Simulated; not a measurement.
# Phonons of CaTl (Pm-3m) against volume

Aim: how the phonons of CaTl (Pm-3m) shift with volume, and the thermal expansion that follows.

Main program and level: unnamed code; DFT PBEsol, scalar-relativistic, plane waves, PAW; PAW set soft_1.

## Step 1: The structure

Symmetry: Pm-3m, No. 221, cubic system. Conventional cell: a = 3.819 Å, b = 3.819 Å, c = 3.819 Å, α = 90.00°, β = 90.00°, γ = 90.00°. Nearest to Ca lie 8 Tl at 3.31 Å. Nearest to Tl lie 8 Ca at 3.31 Å. Farther neighbours are not listed.

## Step 2: The dispersion

The cell comes from relaxations at this level that are not shown. Stability and thermal properties need the whole zone. Linear response on a 4×4×4 q mesh gives force constants as far as a supercell of that size would.

Contents of input.yaml:

```yaml
crystal:
  lattice:
    - [3.8189135355, 0.0, 0.0]
    - [0.0, 3.8189135355, 0.0]
    - [0.0, 0.0, 3.8189135355]
  atoms:
    - { symbol: Ca, position: [0.0, 0.0, 0.0] }
    - { symbol: Tl, position: [0.5, 0.5, 0.5] }
kpoints:
  mp_grid: { grid: [12, 12, 12] }
hamiltonian:
  xc: pbesol
  pseudopotentials: { kind: paw, paw: { folder: soft_1 }, xc_functional: pbe }
scf:
  occupations: { method: methfessel_paxton, width: 0.2 }
output:
  eigenvalues: true
phonons:
  method: dfpt
  qmesh: [4, 4, 4]
  temperatures: { t_max: 1000, t_step: 50 }
  qpath:
    path:
      - [[0.0, 0.0, 0.0], [0.0, 0.5, 0.0], [0.5, 0.5, 0.0], [0.0, 0.0, 0.0], [0.5, 0.5, 0.5], [0.0, 0.5, 0.0]]
      - [[0.5, 0.5, 0.5], [0.5, 0.5, 0.0]]
    npoints: 10
```

Started as:

```
> dft run input.yaml --threads 4 --pin off --max-ram 10240MiB --backend cpu --events-out ev --progress --plain --runs-dir out
```

Numbers of over 12 decimals in the logs are rounded to 6 here.

The program printed:

```text
Engine: dft, x86_64-unknown-linux-gnu
Pseudopotentials: kind: paw
Pseudopotential: Ca, paw, valence charge 10, recommended cutoff 420 eV (normal), soft_1/Ca.paw
Pseudopotential: Tl, paw, valence charge 13, recommended cutoff 420 eV (normal), soft_1/Tl.paw
Functional definition: PBEsol
  exchange = pbesol_x
  correlation = pbesol_c
Crystal: 2 atoms, lattice volume = 55.695 Å³
Basis set: ecut = 420 eV, 1045 PW (Γ), exchange–correlation on 54×54×54 points (8 copies of the dense FFT grid, shifted against one another)
Bands: 16, of which v1, the nominal top of the filled ones, is band 12 counted from 1 (11 counted from 0)
Symmetry: 48 space group operations
k-points: 84 of 1728
Non-local potential: Ca, projectors of the file, l = 0: 3, l = 1: 2, l = 2: 2
Non-local potential: Tl, projectors of the file, l = 0: 2, l = 1: 2, l = 2: 2, l = 3: 1
PAW form: soft (Blöchl's): semilocal exchange-correlation on the pseudo side does not see the compensation charge
PAW frozen core: Ca, regenerated for the run's functional, and the local potential with it (the file was generated under x = pbe(κ = 0.804, μ = 0.219515), c = pbe(β = 0.066725))
PAW frozen core: Tl, regenerated for the run's functional, and the local potential with it (the file was generated under x = pbe(κ = 0.804, μ = 0.219515), c = pbe(β = 0.066725))
PAW one-centre angular grid: Ca, 110 points (default); XC on 64 Gauss nodes
PAW one-centre angular grid: Tl, 590 points (default); XC on 64 Gauss nodes
Initial density: superposition of atomic densities (chi_scale 0.1, normalization cell, long waves kept (reshape's long-wave potential 0.00 eV rms))
Initial wavefunctions: pseudopotential atomic-orbital guess
Functional: x = pbesol(κ = 0.804, μ = 0.123457), c = pbesol(β = 0.046)
SCF iter   1: F=—  HF=-13093.028737 eV  |F-HF|=—  |Δ(HF+E_count)|=         —  Δρ=4.05e-2  dr2=1.69e0  ethr=3.10e-3  ⟨swp⟩=6.5  Hψ=7566  notcnv=0
preconditioner: auto → Kerker (q_TF=auto, 2.354 Å⁻¹)  [metal: Δε(μ)=0.033 eV  Ē_g=9.529 eV  σ=0.200 eV  W_gap=0.14  n_scr=18 (ndim 8)  ℏωp=19.3 eV  f_vac=0.000  D(μ)=1.34/eV (n_scr^D=6)]
SCF iter   2: F=—  HF=-13092.534236 eV  |F-HF|=—  |Δ(HF+E_count)|=   4.95e-1  S|Δr|=    0.00e0  Δρ=1.82e-2  dr2=3.74e-1  ethr=3.10e-3  ⟨swp⟩=2.4  Hψ=2958  notcnv=0
SCF iter   3: F=—  HF=-13092.412022 eV  |F-HF|=—  |Δ(HF+E_count)|=   1.22e-1  S|Δr|=    0.00e0  Δρ=5.27e-3  dr2=2.50e-2  ethr=1.63e-3  ⟨swp⟩=2.6  Hψ=2617  notcnv=0  defer=7
SCF iter   4: F=—  HF=-13092.402189 eV  |F-HF|=—  |Δ(HF+E_count)|=   9.83e-3  S|Δr|=    0.00e0  Δρ=7.38e-4  dr2=2.79e-4  ethr=1.09e-4  ⟨swp⟩=2.5  Hψ=1988  notcnv=0  defer=7
SCF iter   5: F=—  HF=-13092.402259 eV  |F-HF|=—  |Δ(HF+E_count)|=   7.03e-5  S|Δr|=    0.00e0  Δρ=1.43e-4  dr2=1.51e-5  ethr=1.22e-6  ⟨swp⟩=2.1  Hψ=2376  notcnv=0  defer=7
SCF iter   6: F=—  HF=-13092.402255 eV  |F-HF|=—  |Δ(HF+E_count)|=   4.00e-6  S|Δr|=    0.00e0  Δρ=3.92e-5  dr2=1.06e-6  ethr=6.56e-8  ⟨swp⟩=2.0  Hψ=2122  notcnv=0  defer=7
SCF iter   7: F=—  HF=-13092.402258 eV  |F-HF|=—  |Δ(HF+E_count)|=   3.01e-6  S|Δr|=    0.00e0  Δρ=1.19e-5  dr2=1.01e-7  ethr=4.62e-9  ⟨swp⟩=2.9  Hψ=2215  notcnv=0  defer=7
SCF iter   8: F=—  HF=-13092.402258 eV  |F-HF|=—  |Δ(HF+E_count)|=   3.23e-9  S|Δr|=    0.00e0  Δρ=2.13e-6  dr2=2.10e-9  ethr=4.41e-10  ⟨swp⟩=2.8  Hψ=2198  notcnv=0  defer=7
SCF iter   9: F=—  HF=-13092.402258 eV  |F-HF|=—  |Δ(HF+E_count)|=   1.10e-9  S|Δr|=    0.00e0  Δρ=4.34e-7  dr2=9.14e-11  ethr=9.11e-12  ⟨swp⟩=2.8  Hψ=2102  notcnv=0  defer=7
SCF iter  10: F=-13092.402258 eV  HF=-13092.402258 eV  |F-HF|=0.00e0  |Δ(HF+E_count)|=  5.46e-12  S|Δr|=    0.00e0  Δρ=5.63e-8  dr2=1.68e-12  ethr=1.00e-12  ⟨swp⟩=6.0  Hψ=6008  notcnv=0
the search or the solves at the SCF's close seem to have found levels that the self-consistency loop had missed (the run counts 2). By its estimate they hold under 1e-12 electrons; where the run keeps them, the occupations were computed again with them
SCF 1 converged in 10 iterations: F = -13092.402258 eV  dr2 = 1.68e-12
  greatest PAW one-centre occupation: 0.995 electrons in one spin orbital (limit 2), on the Ca atom at site 0 (counted from 0), in its partial waves of l = 0
phonons: the bands overlap, so this run is a metal and interpolates without the dipole-dipole term. If the crystal is really an insulator or semiconductor, its LO-TO splitting is missing
NSCF: frozen V_eff on 84 k-points
NSCF: frozen V_eff on 196 k-points
DFPT response loops at q = (0, 0, 0) (fractional): preconditioner auto → Kerker (q_TF=auto, 2.354 Å⁻¹) (partly filled bands, converged f_vac=0.000); β = 1.00, the filter's whole step (`scf.mixing.beta` (0.50) is not read by the response loops under this deck's `scf.mixing.preconditioner`; to damp them name `kerker` or `kerker_dos`, under which they read `scf.mixing.beta`, and type it under 1.00, their step now; both keys bind the ground state too); Broyden in place of MSR1
NSCF: frozen V_eff on 1176 k-points
DFPT response loops at q = (0, 0, 0.25) (fractional): mixed as the last ones told, above
NSCF: frozen V_eff on 686 k-points
DFPT response loops at q = (0, 0, -0.5) (fractional): mixed as the last ones told, above
NSCF: frozen V_eff on 2016 k-points
DFPT response loops at q = (0, 0.25, 0.25) (fractional): mixed as the last ones told, above
NSCF: frozen V_eff on 1176 k-points
DFPT response loops at q = (0, 0.25, -0.5) (fractional): mixed as the last ones told, above
NSCF: frozen V_eff on 686 k-points
DFPT response loops at q = (0, -0.5, -0.5) (fractional): mixed as the last ones told, above
NSCF: frozen V_eff on 1872 k-points
DFPT response loops at q = (0.25, 0.25, 0.25) (fractional): mixed as the last ones told, above
NSCF: frozen V_eff on 2016 k-points
DFPT response loops at q = (0.25, 0.25, -0.5) (fractional): mixed as the last ones told, above
NSCF: frozen V_eff on 1176 k-points
DFPT response loops at q = (0.25, -0.5, -0.5) (fractional): mixed as the last ones told, above
NSCF: frozen V_eff on 392 k-points
DFPT response loops at q = (-0.5, -0.5, -0.5) (fractional): mixed as the last ones told, above
SCF converged after 10 iterations
Stability not checked: this state was not tested for a lower state beside it, because cold or Methfessel-Paxton smearing, or corrected tetrahedra, fill the levels in a way that the test cannot read (fill_not_monotonic; see scf.lower_state_search)
Free energy (F): -13092.402258 eV
Harris-Foulkes:  -13092.402258 eV  (|F-HF|=0.00e0)
Internal energy: -13092.399718 eV  (E = F + TS)
E sigma→0 (E₀):  -13092.401623 eV
Entropy (-TS):   -0.002540 eV (-1.270 meV/atom)
Fermi energy:    9.555658 eV
--- Per-component energies (eV) ---
  E_band       = -127.807665
  E_kinetic    = 521.864185
  E_local      = -1530.784933  (includes V_loc(G=0)·N_el)
  E_nonlocal   = 406.538583
  E_hartree    = 534.924683
  E_xc         = -311.146719
  E_vxc        = -281.857036  (∫ρ·V_xc dr)
  E_paw        = -10881.931637  (= ΣΔE_a)
  E_vpaw       = -313.417803  (= ΣTr[D̂ρ^β])
  E_aug_tail   = -0.000047  (compensation charges beyond the density's cutoff)
  E_ewald      = -1832.020961
  E_core_change = 0.157127  (= ΣΔE_core)
  E_smearing   = -0.002540  (= −TS)
  E_closure    = 0.000000  (closes the sum)
  Σ components = -13092.402258   (vs F -13092.402258, Δ=0.00e0)
--- Band table (eV; the first three rows and the last of 84) ---
  k-point 0: bands = [... 8 lower, -1.7962, 1.0447, 10.8766, 10.8766, 12.6465, 12.6465, 12.6465, 13.7004]
  k-point 1: bands = [... 8 lower, -1.7953, 1.1190, 10.5655, 10.8903, 12.4029, 12.4365, 12.4365, 13.6966]
  k-point 2: bands = [... 8 lower, -1.7928, 1.3386, 9.6238, 10.9287, 12.0729, 12.0729, 12.4154, 13.6863]
  k-point 83: bands = [... 8 lower, -1.6188, 5.3071, 8.1243, 8.1243, 8.1243, 13.4964, 13.4964, 13.4964]
--- Phonons (Γ-DFPT): 2 representative perturbations + reference (Σ response iterations 6) ---
  ASR residual: 3.679e-5 → 0.000e0 eV/Å²; symmetrization residual: 8.654e-6 eV/Å²
  ASR residual per site (eV/Å²): 3.68e-5 1.91e-5
  Γ frequencies (cm⁻¹): 0.00 0.00 0.00 135.46 135.46 135.46
--- Phonons (arbitrary-q DFPT): 10 irreducible q on the 4×4×4 mesh ---
  q = [0.0000, 0.0000, 0.0000] (star 1, of the zone-centre solve; hermiticity 7.65e-6, symmetrization 1.09e-11): -0.00 -0.00 0.00 135.46 135.46 135.46
  q = [0.0000, 0.0000, 0.2500] (star 6, 4 solved perturbations in 1848 linear systems a pass and spin channel, the states on 588 of 1728 k-point pairs; hermiticity 3.70e-6, symmetrization 2.74e-12): 40.61 40.61 48.23 132.99 132.99 151.67
  q = [0.0000, 0.0000, -0.5000] (star 3, 4 solved perturbations in 1078 linear systems a pass and spin channel, the states on 343 of 1728 k-point pairs; hermiticity 7.61e-14, symmetrization 3.09e-13): 54.17 56.08 56.08 130.26 130.26 175.68
  q = [0.0000, 0.2500, 0.2500] (star 12, 4 solved perturbations in 3108 linear systems a pass and spin channel, the states on 1008 of 1728 k-point pairs; hermiticity 6.84e-6, symmetrization 1.57e-13): 29.81 49.21 59.69 127.18 148.46 157.28
  q = [0.0000, 0.2500, -0.5000] (star 12, 6 solved perturbations on 588 of 1728 k-point pairs; hermiticity 3.74e-6, symmetrization 3.51e-14): 35.84 48.24 56.53 120.87 156.91 170.71
  q = [0.0000, -0.5000, -0.5000] (star 3, 4 solved perturbations in 1078 linear systems a pass and spin channel, the states on 343 of 1728 k-point pairs; hermiticity 4.20e-6, symmetrization 3.54e-13): 27.71 27.71 57.27 112.31 178.06 178.06
  q = [0.2500, 0.2500, 0.2500] (star 8, 2 solved perturbations on 936 of 1728 k-point pairs; hermiticity 5.71e-6, symmetrization 2.91e-12): 47.94 47.94 54.97 147.80 153.59 153.59
  q = [0.2500, 0.2500, -0.5000] (star 12, 4 solved perturbations in 3108 linear systems a pass and spin channel, the states on 1008 of 1728 k-point pairs; hermiticity 1.46e-6, symmetrization 6.05e-13): 30.88 50.82 59.49 149.51 150.05 169.95
  q = [0.2500, -0.5000, -0.5000] (star 6, 4 solved perturbations in 1848 linear systems a pass and spin channel, the states on 588 of 1728 k-point pairs; hermiticity 2.51e-6, symmetrization 3.47e-13): 39.00 39.00 62.21 143.89 169.97 169.97
  q = [-0.5000, -0.5000, -0.5000] (star 1, 2 solved perturbations on 196 of 1728 k-point pairs; hermiticity 1.11e-13, symmetrization 9.03e-12): 45.08 45.08 45.08 161.50 161.50 161.50
  sum rule: each row above includes the acoustic sum rule's correction from the zone centre's row sums; it moved no ω² by more than (0.50 cm⁻¹)²
  mesh force constants: q→R imaginary residual 3.16e-18; ASR residual 3.679e-5 → 0.000e0 eV/Å²; symmetrization residual 1.776e-15 eV/Å²
  interpolated dispersion: 62 rows × 6 modes
  density of states and harmonic sums: on the 16×16×16 q-mesh, interpolated from the force constants of a 4×4×4 supercell (no non-analytic term)
  largest difference from the sums on the solved wave vectors: F 1.41e-2 eV, S 1.81e-5 and C_V 3.98e-6 eV/K
  zero-point energy: 0.036579 eV/cell   skipped modes (ω ≤ 0): 3   left out of the sums: 1.22e-4 of the cell's modes: C_V's classical limit lies that fraction below 3 k_B per atom; for a crystal, a wire or a layer, F and S can be off by more, and a phonons.interpolated_qmesh denser along its periods is the remedy for the sampling
```

Elapsed: 4 min, on 4 threads of Intel Xeon Platinum 8488C (Sapphire Rapids), shared host; peak memory 2.3 GiB.

Reading the cycles: dr2 is the Hartree energy of the density residual (eV), the measure of convergence; HF is the Harris–Foulkes estimate of the energy, which meets the free energy F at convergence.

This step gave:

| Item | Value |
| --- | --- |
| volume per atom | 27.85 Å³ |
| gap on the k-mesh | 0 eV |
| sum-rule residual before enforcement | 3.68e-5 eV/Å² |
| lowest frequency on the path | 0 cm⁻¹ |
| point group | m-3m |
| highest frequency on the path or at a solved wavevector | 178.1 cm⁻¹ |
| mean frequency | 98.4 cm⁻¹ |
| Debye temperature (second moment) | 208 K |
| logarithmic mean frequency | 82 cm⁻¹ |
| highest optical mode at the zone centre (no LO-TO term) | 135.5 cm⁻¹ |
| lowest optical zone-centre mode | 135.5 cm⁻¹ |
| lowest mode on the q mesh (acoustic modes at Γ apart) | 27.71 cm⁻¹ |
| zero-point energy per atom | 18.29 meV |
| heat capacity at 300 K | 24.36 J/(mol atoms K) |
| vibrational entropy at 300 K | 48.51 J/(mol atoms K) |
| edges of the widest gap between branches, on path and mesh | 62.8, 112.3 cm⁻¹ |

Frequencies (cm⁻¹) solved at each irreducible wavevector; negative means imaginary. Frequencies by wavevector, by row:

| q in reciprocal lattice units | star | mode 1 | mode 2 | mode 3 | mode 4 | mode 5 | mode 6 |
| --- | --- | --- | --- | --- | --- | --- | --- |
| 0 0 0 | 1 | 0 | 0 | 0 | 135.5 | 135.5 | 135.5 |
| 0 0 0.25 | 6 | 40.6 | 40.6 | 48.2 | 133 | 133 | 151.7 |
| 0 0 -0.5 | 3 | 54.2 | 56.1 | 56.1 | 130.3 | 130.3 | 175.7 |
| 0 0.25 0.25 | 12 | 29.8 | 49.2 | 59.7 | 127.2 | 148.5 | 157.3 |
| 0 0.25 -0.5 | 12 | 35.8 | 48.2 | 56.5 | 120.9 | 156.9 | 170.7 |
| 0 -0.5 -0.5 | 3 | 27.7 | 27.7 | 57.3 | 112.3 | 178.1 | 178.1 |
| 0.25 0.25 0.25 | 8 | 47.9 | 47.9 | 55 | 147.8 | 153.6 | 153.6 |
| 0.25 0.25 -0.5 | 12 | 30.9 | 50.8 | 59.5 | 149.5 | 150.1 | 169.9 |
| 0.25 -0.5 -0.5 | 6 | 39 | 39 | 62.2 | 143.9 | 170 | 170 |
| -0.5 -0.5 -0.5 | 1 | 45.1 | 45.1 | 45.1 | 161.5 | 161.5 | 161.5 |

Symmetry leaves 10 wavevectors to solve. The lowest mode among them, the acoustic zeros apart, lies at q = (0, -0.5, -0.5) and is real, 27.7 cm⁻¹.

## Step 3: Relaxing at another volume, volume ratio 0.97

The volume is scaled by 0.97 and held; symmetry leaves nothing to relax, so this is a single point. The modes can then be followed against volume.

input.yaml, the sections that differ from step 2:

```yaml
crystal:
  lattice:
    - [3.7803360138, 0.0, 0.0]
    - [0.0, 3.7803360138, 0.0]
    - [0.0, 0.0, 3.7803360138]
  atoms:
    - { symbol: Ca, position: [0.0, 0.0, 0.0] }
    - { symbol: Tl, position: [0.5, 0.5, 0.5] }
output:
  forces: true
  stress: true
  eigenvalues: true
  write_density: true
  write_potential: true
  elf: true
  volumetric_format: npy
# kpoints, hamiltonian, scf: as in step 2
# phonons: removed
```

The program printed:

```text
[...]
Crystal: 2 atoms, lattice volume = 54.025 Å³
Basis set: ecut = 420 eV, 1021 PW (Γ), exchange–correlation on 54×54×54 points (8 copies of the dense FFT grid, shifted against one another)
Bands: 16, of which v1, the nominal top of the filled ones, is band 12 counted from 1 (11 counted from 0)
Symmetry: 48 space group operations
[...]
k-points: 84 of 1728
[...]
--- Band table (eV; the first three rows and the last of 84) ---
  k-point 0: bands = [... 8 lower, -1.4517, 1.2857, 11.2515, 11.2515, 13.1101, 13.1101, 13.1101, 14.1688]
  k-point 1: bands = [... 8 lower, -1.4507, 1.3628, 10.9474, 11.2644, 12.8734, 12.8850, 12.8850, 14.1643]
  k-point 2: bands = [... 8 lower, -1.4480, 1.5910, 10.0116, 11.3005, 12.5007, 12.5007, 12.8784, 14.1520]
  k-point 83: bands = [... 8 lower, -1.2613, 5.7379, 8.4259, 8.4259, 8.4259, 14.0089, 14.0089, 14.0089]
[key lines of the parts left out:]
SCF converged after 8 iterations
Free energy (F): -13092.396255 eV
Fermi energy:    9.933192 eV
P = ⅓ Tr σ = 1.1867 GPa (11.867 kbar)
```

Wall time 1.8 s (4 threads); peak memory 0.41 GiB.

This step gave:

```yaml
pressure: 1.187 GPa
volume_per_atom: 27.01 Å³
```

Valence density in the ac plane at fractional y = 0.000, with atoms of Ca within 0.2 Å of it. It is the smooth field of the valence electrons, not physical close to the nuclei.

Ten even steps from '_' (0.1 e/Å³) to '@' (6.6 e/Å³), each cell a mean:
```
%%##--________________..==##
++==::__________________::==
::..______________________..
____________________________
____________________________
____________________________
____________________________
____________________________
____________________________
____________________________
..__________________________
==--..__________________::--
%%**--________________..==##
@@%%==..______________::++%%
```
Columns run along a (3.8 Å), rows up along c (3.8 Å). Atoms in or near the plane, at fractional coordinates: Ca at (0.00, 0.00).

ELF in the ac plane at fractional y = 0.000, with atoms of Ca within 0.2 Å of it. It is the smooth field of the valence electrons, not physical close to the nuclei.

Ten even steps from '0' (0.05) to '9' (0.84), each cell a mean:
```
99961001002899
99840011000699
88510022100268
22000233310002
00012333321000
00123333333100
01133333333211
00123333333210
00012333332000
11001233320001
76300123210146
99830011100589
99961001002899
99971000002899
```
Columns run along a (3.8 Å), rows up along c (3.8 Å). Atoms in or near the plane, at fractional coordinates: Ca at (0.00, 0.00).

Electrostatic potential energy in the ac plane at fractional y = 0.000, with atoms of Ca within 0.2 Å of it. With pseudopotentials it is smooth inside the atoms' cores, unlike the true potential.

Ten even steps from '0' (-55 eV) to '9' (13 eV), each cell a mean:
```
00378999998620
13578999998742
56789999999876
88899999999988
99999999999999
99999999999999
99999999999999
99999999999999
99999999999999
88999999999988
67889999999877
23689999998753
01378999998630
00268999998510
```
Columns run along a (3.8 Å; values clipped at the 3rd and 97th percentile), rows up along c (3.8 Å). Atoms in or near the plane, at fractional coordinates: Ca at (0.00, 0.00).

(Part 1 of 2 ends here.)

[Logs are printed without paths, hosts, clocks, repeated set-up lines and the standing remarks that a program may print on its own settings, such as how far it seeks lower states.]

[Hosts, paths, dates, database ids (printed as entryN), source tags and the programs' standing remarks are cut or masked in the printed files.]
